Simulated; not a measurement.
# CdGa2Se4 (I-4): a sound gap and some common mistakes, part 2 of 2

How do typical input mistakes show in the output? The test case is CdGa2Se4 (I-4).

DFT, LDA, plane waves, PAW; PAW set soft_1.

So far. Step 2 (The sound run: LDA bands): The gap is direct, at Γ.

## (4) Faulty input 2

The input, input.yaml:

```yaml
crystal:
  lattice:
    - [-5.4263484962, 5.4263484962, 10.1383805265]
    - [5.4263484962, -5.4263484962, 10.1383805265]
    - [5.4263484962, 5.4263484962, -10.1383805265]
  atoms:
    - { symbol: Cd, position: [0.0, 0.0, 0.0] }
    - { symbol: Ga, position: [0.75, 0.25, 0.5] }
    - { symbol: Ga, position: [0.5, 0.5, 0.0] }
    - { symbol: Se, position: [0.39, 0.38, 0.51] }
    - { symbol: Se, position: [0.62, 0.13, 0.01] }
    - { symbol: Se, position: [0.87, 0.88, 0.49] }
    - { symbol: Se, position: [0.12, 0.61, 0.99] }
kpoints:
  mp_grid: { grid: [2, 2, 2] }
hamiltonian:
  xc: lda
  pseudopotentials: { kind: paw, paw: { folder: soft_1 }, xc_functional: pbe }
scf:
  occupations: { method: fermi_dirac, width: 0.1 }
  n_extra_bands: 6
  max_iter: 50
output:
  eigenvalues: true
  forces: true
  stress: true
```

Launch:

```console
$ dft run input.yaml --threads 2 --pin off --max-ram 92160MiB --backend cuda --events-out ev --progress --plain --runs-dir out --devices 1 --max-vram 13GiB
```

Numbers of over 12 decimals in the logs are rounded to 6 here.

What it wrote:

```text
[...]
GPUs: using 1 of 1 available (devices: 1).
[...]
GPU FFT provider: cuFFT
GPU libraries: cuBLAS 13.8.2, cuFFT 12.4.0, cuSOLVER 12.3.4
Crystal: 7 atoms, lattice volume = 1194.109 Å³
Basis set: ecut = 420 eV, 23365 PW (Γ)
Bands: 61, of which v1, the nominal top of the filled ones, is band 55 counted from 1 (54 counted from 0)
Symmetry: 4 space group operations
[...]
k-points: 4 of 8
[...]
GPU buffer pool allocated for 729000 grid points (all kernels)
[...]
SCF iter   1: F=—  HF=-37050.704345 eV  |F-HF|=—  |Δ(HF+E_count)|=         —  Δρ=1.63e-2  dr2=1.84e1  ethr=3.10e-3  ⟨swp⟩=5.2  Hψ=774  notcnv=0
[...]
SCF iter  16: F=-37047.058779 eV  HF=-37047.058779 eV  |F-HF|=2.57e-8  |Δ(HF+E_count)|=   7.00e-8  Δρ=2.78e-6  dr2=9.64e-8  ethr=9.09e-11  ⟨swp⟩=5.5  Hψ=853  notcnv=0
SCF 1 converged in 16 iterations: F = -37047.058779 eV  dr2 = 9.64e-8
[...]
SCF converged after 16 iterations
Free energy (F): -37047.058779 eV
[...]
Internal energy: -37045.811503 eV  (E = F + TS)
E sigma→0 (E₀):  -37046.435141 eV
Entropy (-TS):   -1.247275 eV (-178.182 meV/atom)
Fermi energy:    -3.717412 eV
[...]
--- Forces (eV/Å), atoms counted from 1 ---
  atom   1  Cd     0.00000000    -0.00000000     0.00000000
  atom   2  Ga     0.00000000    -0.00000000     0.00000000
  atom   3  Ga     0.00000000    -0.00000000     0.00000000
  atom   4  Se    -0.11334702     0.29217235    -0.08039841
  atom   5  Se     0.29217235     0.11334702     0.08039841
  atom   6  Se     0.11334702    -0.29217235    -0.08039841
  atom   7  Se    -0.29217235    -0.11334702     0.08039841
  max |Σ_I F_I| component: 8.33e-17 eV/Å
--- Stress (GPa, compression-positive) ---
       -0.680023       0.000000      -0.000000
       -0.000000      -0.680023       0.000000
       -0.000000       0.000000      -0.607024
  P = ⅓ Tr σ = -0.6557 GPa (-6.557 kbar)
--- Band table (eV) ---
  k-point 0: bands = [... 51 lower, -3.8542, -3.8055, -3.8055, -3.8042, -3.8009, -3.7856, -3.6627, -2.2976, ... 2 higher]
  k-point 1: bands = [... 51 lower, -3.8349, -3.8334, -3.8235, -3.8222, -3.7896, -3.7869, -3.6924, -2.2925, ... 2 higher]
  k-point 2: bands = [... 51 lower, -3.8448, -3.8263, -3.8168, -3.8107, -3.7903, -3.7849, -3.6685, -2.3071, ... 2 higher]
  k-point 3: bands = [... 51 lower, -3.8621, -3.8184, -3.8093, -3.8093, -3.7985, -3.7958, -3.6680, -2.3142, ... 2 higher]
```

Elapsed: 10 s, on 1 × NVIDIA H100 80GB HBM3 (shared by 6 runs) with 2 threads of AMD EPYC 7R13 (Zen 3), shared host; peak memory 1.3 GiB; 11 s of CPU time.

It printed:

- Fermi energy: -3.717 eV
- pressure: -0.6557 GPa
- gap: 0.003364 eV
- least direct gap: 0.003364 eV

**Question.** What is wrong here?

The run ended normally, though the input holds a fault or crude settings.

The fault: lattice typed in bohr. The numbers were read as ångström, so the cell is 1.89 times too long in every direction and the atoms are nearly free. The gap by band count reads 0.00 eV against 1.29 eV.

## (5) Faulty input 3

The input, input.yaml:

```yaml
crystal:
  lattice:
    - [-2.8715, 2.8715, 5.365]
    - [2.8715, -2.8715, 5.365]
    - [2.8715, 2.8715, -5.365]
  atoms:
    - { symbol: Cd, position: [0.0, 0.0, 0.0] }
    - { symbol: Ga, position: [0.75, 0.25, 0.5] }
    - { symbol: Ga, position: [0.5, 0.5, 0.0] }
    - { symbol: Se, position: [0.3968223947, 0.4127217185, 0.5321185267] }
    - { symbol: Se, position: [0.5872782815, 0.1193968083, -0.0158993237] }
    - { symbol: Se, position: [0.8806031917, 0.864703868, 0.4678814733] }
    - { symbol: Se, position: [0.135296132, 0.6031776053, 1.0158993237] }
kpoints:
  mp_grid: { grid: [6, 6, 6] }
  band_path:
    path:
      - [0.0, 0.0, 0.0]
      - [0.0, 0.0, 0.5]
      - [0.25, 0.25, 0.25]
      - [0.0, 0.5, 0.0]
      - [0.5, 0.5, -0.5]
      - [0.32161734, 0.67838266, -0.32161734]
      - [-0.32161734, 0.32161734, 0.32161734]
      - [-0.14323468, 0.14323468, 0.5]
    npoints: 1
hamiltonian:
  xc: lda
  pseudopotentials: { kind: paw, paw: { folder: soft_1 }, xc_functional: pbe }
scf:
  occupations: { method: fermi_dirac, width: 0.02 }
  n_extra_bands: 6
  max_iter: 60
output:
  eigenvalues: true
  forces: true
  stress: true
basis:
  ecutwfc: 100
```

What it wrote:

```text
Warning: basis.ecutwfc = 100 eV is below the records' recommended 420 eV, and the density's cutoff is lower with it unless basis.ecutrho_ratio is high enough to keep the records' density cutoff: compare with a run at a higher cutoff
[...]
GPUs: using 1 of 1 available (devices: 1).
[...]
GPU FFT provider: cuFFT
GPU libraries: cuBLAS 13.8.2, cuFFT 12.4.0, cuSOLVER 12.3.4
Crystal: 7 atoms, lattice volume = 176.949 Å³
Basis set: ecut = 100 eV, 413 PW (Γ)
Bands: 61, of which v1, the nominal top of the filled ones, is band 55 counted from 1 (54 counted from 0)
Symmetry: 4 space group operations
[...]
k-points: 36 of 216 (time reversal used)
[...]
GPU buffer pool allocated for 13824 grid points (all kernels)
[...]
SCF iter   1: F=—  HF=-36301.672726 eV  |F-HF|=—  |Δ(HF+E_count)|=         —  Δρ=6.88e-1  dr2=4.90e2  ethr=3.10e-3  ⟨swp⟩=4.4  Hψ=7657  notcnv=0
[...]
SCF iter  11: F=-35845.682520 eV  HF=-35845.682520 eV  |F-HF|=4.07e-10  |Δ(HF+E_count)|=   2.54e-8  Δρ=7.48e-7  dr2=5.40e-10  ethr=9.09e-11  ⟨swp⟩=3.0  Hψ=4754  notcnv=0
SCF 1 converged in 11 iterations: F = -35845.682520 eV  dr2 = 5.40e-10
[...]
SCF converged after 11 iterations
Free energy (F): -35845.682520 eV
[...]
Internal energy: -35845.681932 eV  (E = F + TS)
E sigma→0 (E₀):  -35845.682226 eV
Entropy (-TS):   -0.000588 eV (-0.084 meV/atom)
Fermi energy:    4.152226 eV
[...]
--- Forces (eV/Å), atoms counted from 1 ---
  atom   1  Cd     0.00000000     0.00000000     0.00000000
  atom   2  Ga    -0.00000000    -0.00000000     0.00000000
  atom   3  Ga    -0.00000000    -0.00000000     0.00000000
  atom   4  Se     8.57087697   -19.76308077    -4.25431280
  atom   5  Se   -19.76308077    -8.57087697     4.25431280
  atom   6  Se    -8.57087697    19.76308077    -4.25431280
  atom   7  Se    19.76308077     8.57087697     4.25431280
  max |Σ_I F_I| component: 8.88e-16 eV/Å
--- Stress (GPa, compression-positive) ---
      162.902613       0.000000       0.000000
       -0.000000     162.902613      -0.000000
        0.000000      -0.000000     150.516398
  P = ⅓ Tr σ = 158.7739 GPa (1587.739 kbar)
--- Band table (eV; the first three rows and the last of 36) ---
  k-point 0: bands = [... 51 lower, 2.5650, 3.9533, 3.9533, 4.0011, 4.1295, 5.7479, 7.3413, 7.8148, ... 2 higher]
  k-point 1: bands = [... 51 lower, 2.7175, 3.2888, 3.8136, 3.9841, 4.9712, 5.8149, 6.9657, 7.8623, ... 2 higher]
  k-point 2: bands = [... 51 lower, 2.8049, 3.3133, 3.6195, 3.9295, 5.2310, 5.4235, 6.7515, 8.2008, ... 2 higher]
  k-point 35: bands = [... 51 lower, 2.7058, 3.3022, 3.8373, 3.8373, 5.2825, 5.4830, 7.3286, 7.5600, ... 2 higher]
```

Run time: 15 s. Hardware: 1 × NVIDIA H100 80GB HBM3 (shared by 6 runs) with 2 threads; peak memory 0.97 GiB; 27 s of CPU time.

It printed:

* Fermi energy: 4.152 eV
* pressure: 158.8 GPa
* gap: 0.02300 eV
* least direct gap: 0.1284 eV

Q: What is the fault?

The run ended normally, though the input holds a fault or crude settings.

The fault: cutoff far too low. The basis can't hold the pseudo-orbitals, so levels and energy are far off. The gap by band count reads 0.02 eV against 1.29 eV.

## (6) Faulty input 4

input.yaml, the sections that differ from step 5:

```yaml
kpoints:
  mp_grid: { grid: [6, 6, 6] }
  KSPACING: 0.2
scf:
  occupations: { method: fixed }
  n_extra_bands: 6
# crystal, hamiltonian, output: as in step 5
# basis: removed
```

Launch:

```console
$ dft run input.yaml --threads 2 --pin off --max-ram 92160MiB --backend cpu --events-out ev --progress --plain --runs-dir out
```

What it wrote:

```text
Error: YAML parse error: error: line 16 column 3: unknown field `KSPACING`, expected one of mp_grid, list, band_path, initial_grid, further_shifts
  --> <input>:16:3
   |
14 | kpoints:
15 |   mp_grid: { grid: [6, 6, 6] }
16 |   KSPACING: 0.2
   |   ^ unknown field `KSPACING`, expected one of mp_grid, list, band_path, initial_grid, further_shifts
17 | hamiltonian:
18 |   xc: lda
   |
```

Run time: 0.04 s. Hardware: 2 threads; peak memory 0.026 GiB.

**Question.** What is the fault?

The run ended with an error.

The program's message: “Error: YAML parse error: error: line 16 column 3: unknown field `KSPACING`, expected one of mp_grid, list, band_path, initial_grid, further_shifts”

The fault: a key or word of another program. The word belongs to another program; here the wavefunction cutoff is basis.ecutwfc, the mesh kpoints.mp_grid and the screened hybrid hse06.

## (7) What came out

| Quantity | Value |
| --- | --- |
| sound run | gap 1.29 eV |
| a charged cell | converged |
| lattice typed in bohr | converged, gap 0.00 eV |
| cutoff far too low | converged, gap 0.02 eV |
| a key or word of another program | refused |

2 of the 4 faulty inputs ran to the end and printed a gap: a normal exit is no proof of a sound input, and warnings, forces and pressure in the log are worth a look.

[Paths, hosts, dates, memory and timing lines, banners, echoed tables and standing remarks are left out of the program output.]

[Logs are printed without paths, hosts, clocks, repeated set-up lines and the standing remarks that a program may print on its own settings, such as how far it seeks lower states.]

[Runs of the session that timed out or met a known fault of the program may be left out.]

[Cells called generated may have been cut or substituted from an entry of the Crystallography Open Database or the Materials Project.]

[Hosts, paths, dates, database ids (printed as entryN), source tags and the programs' standing remarks are cut or masked in the printed files.]
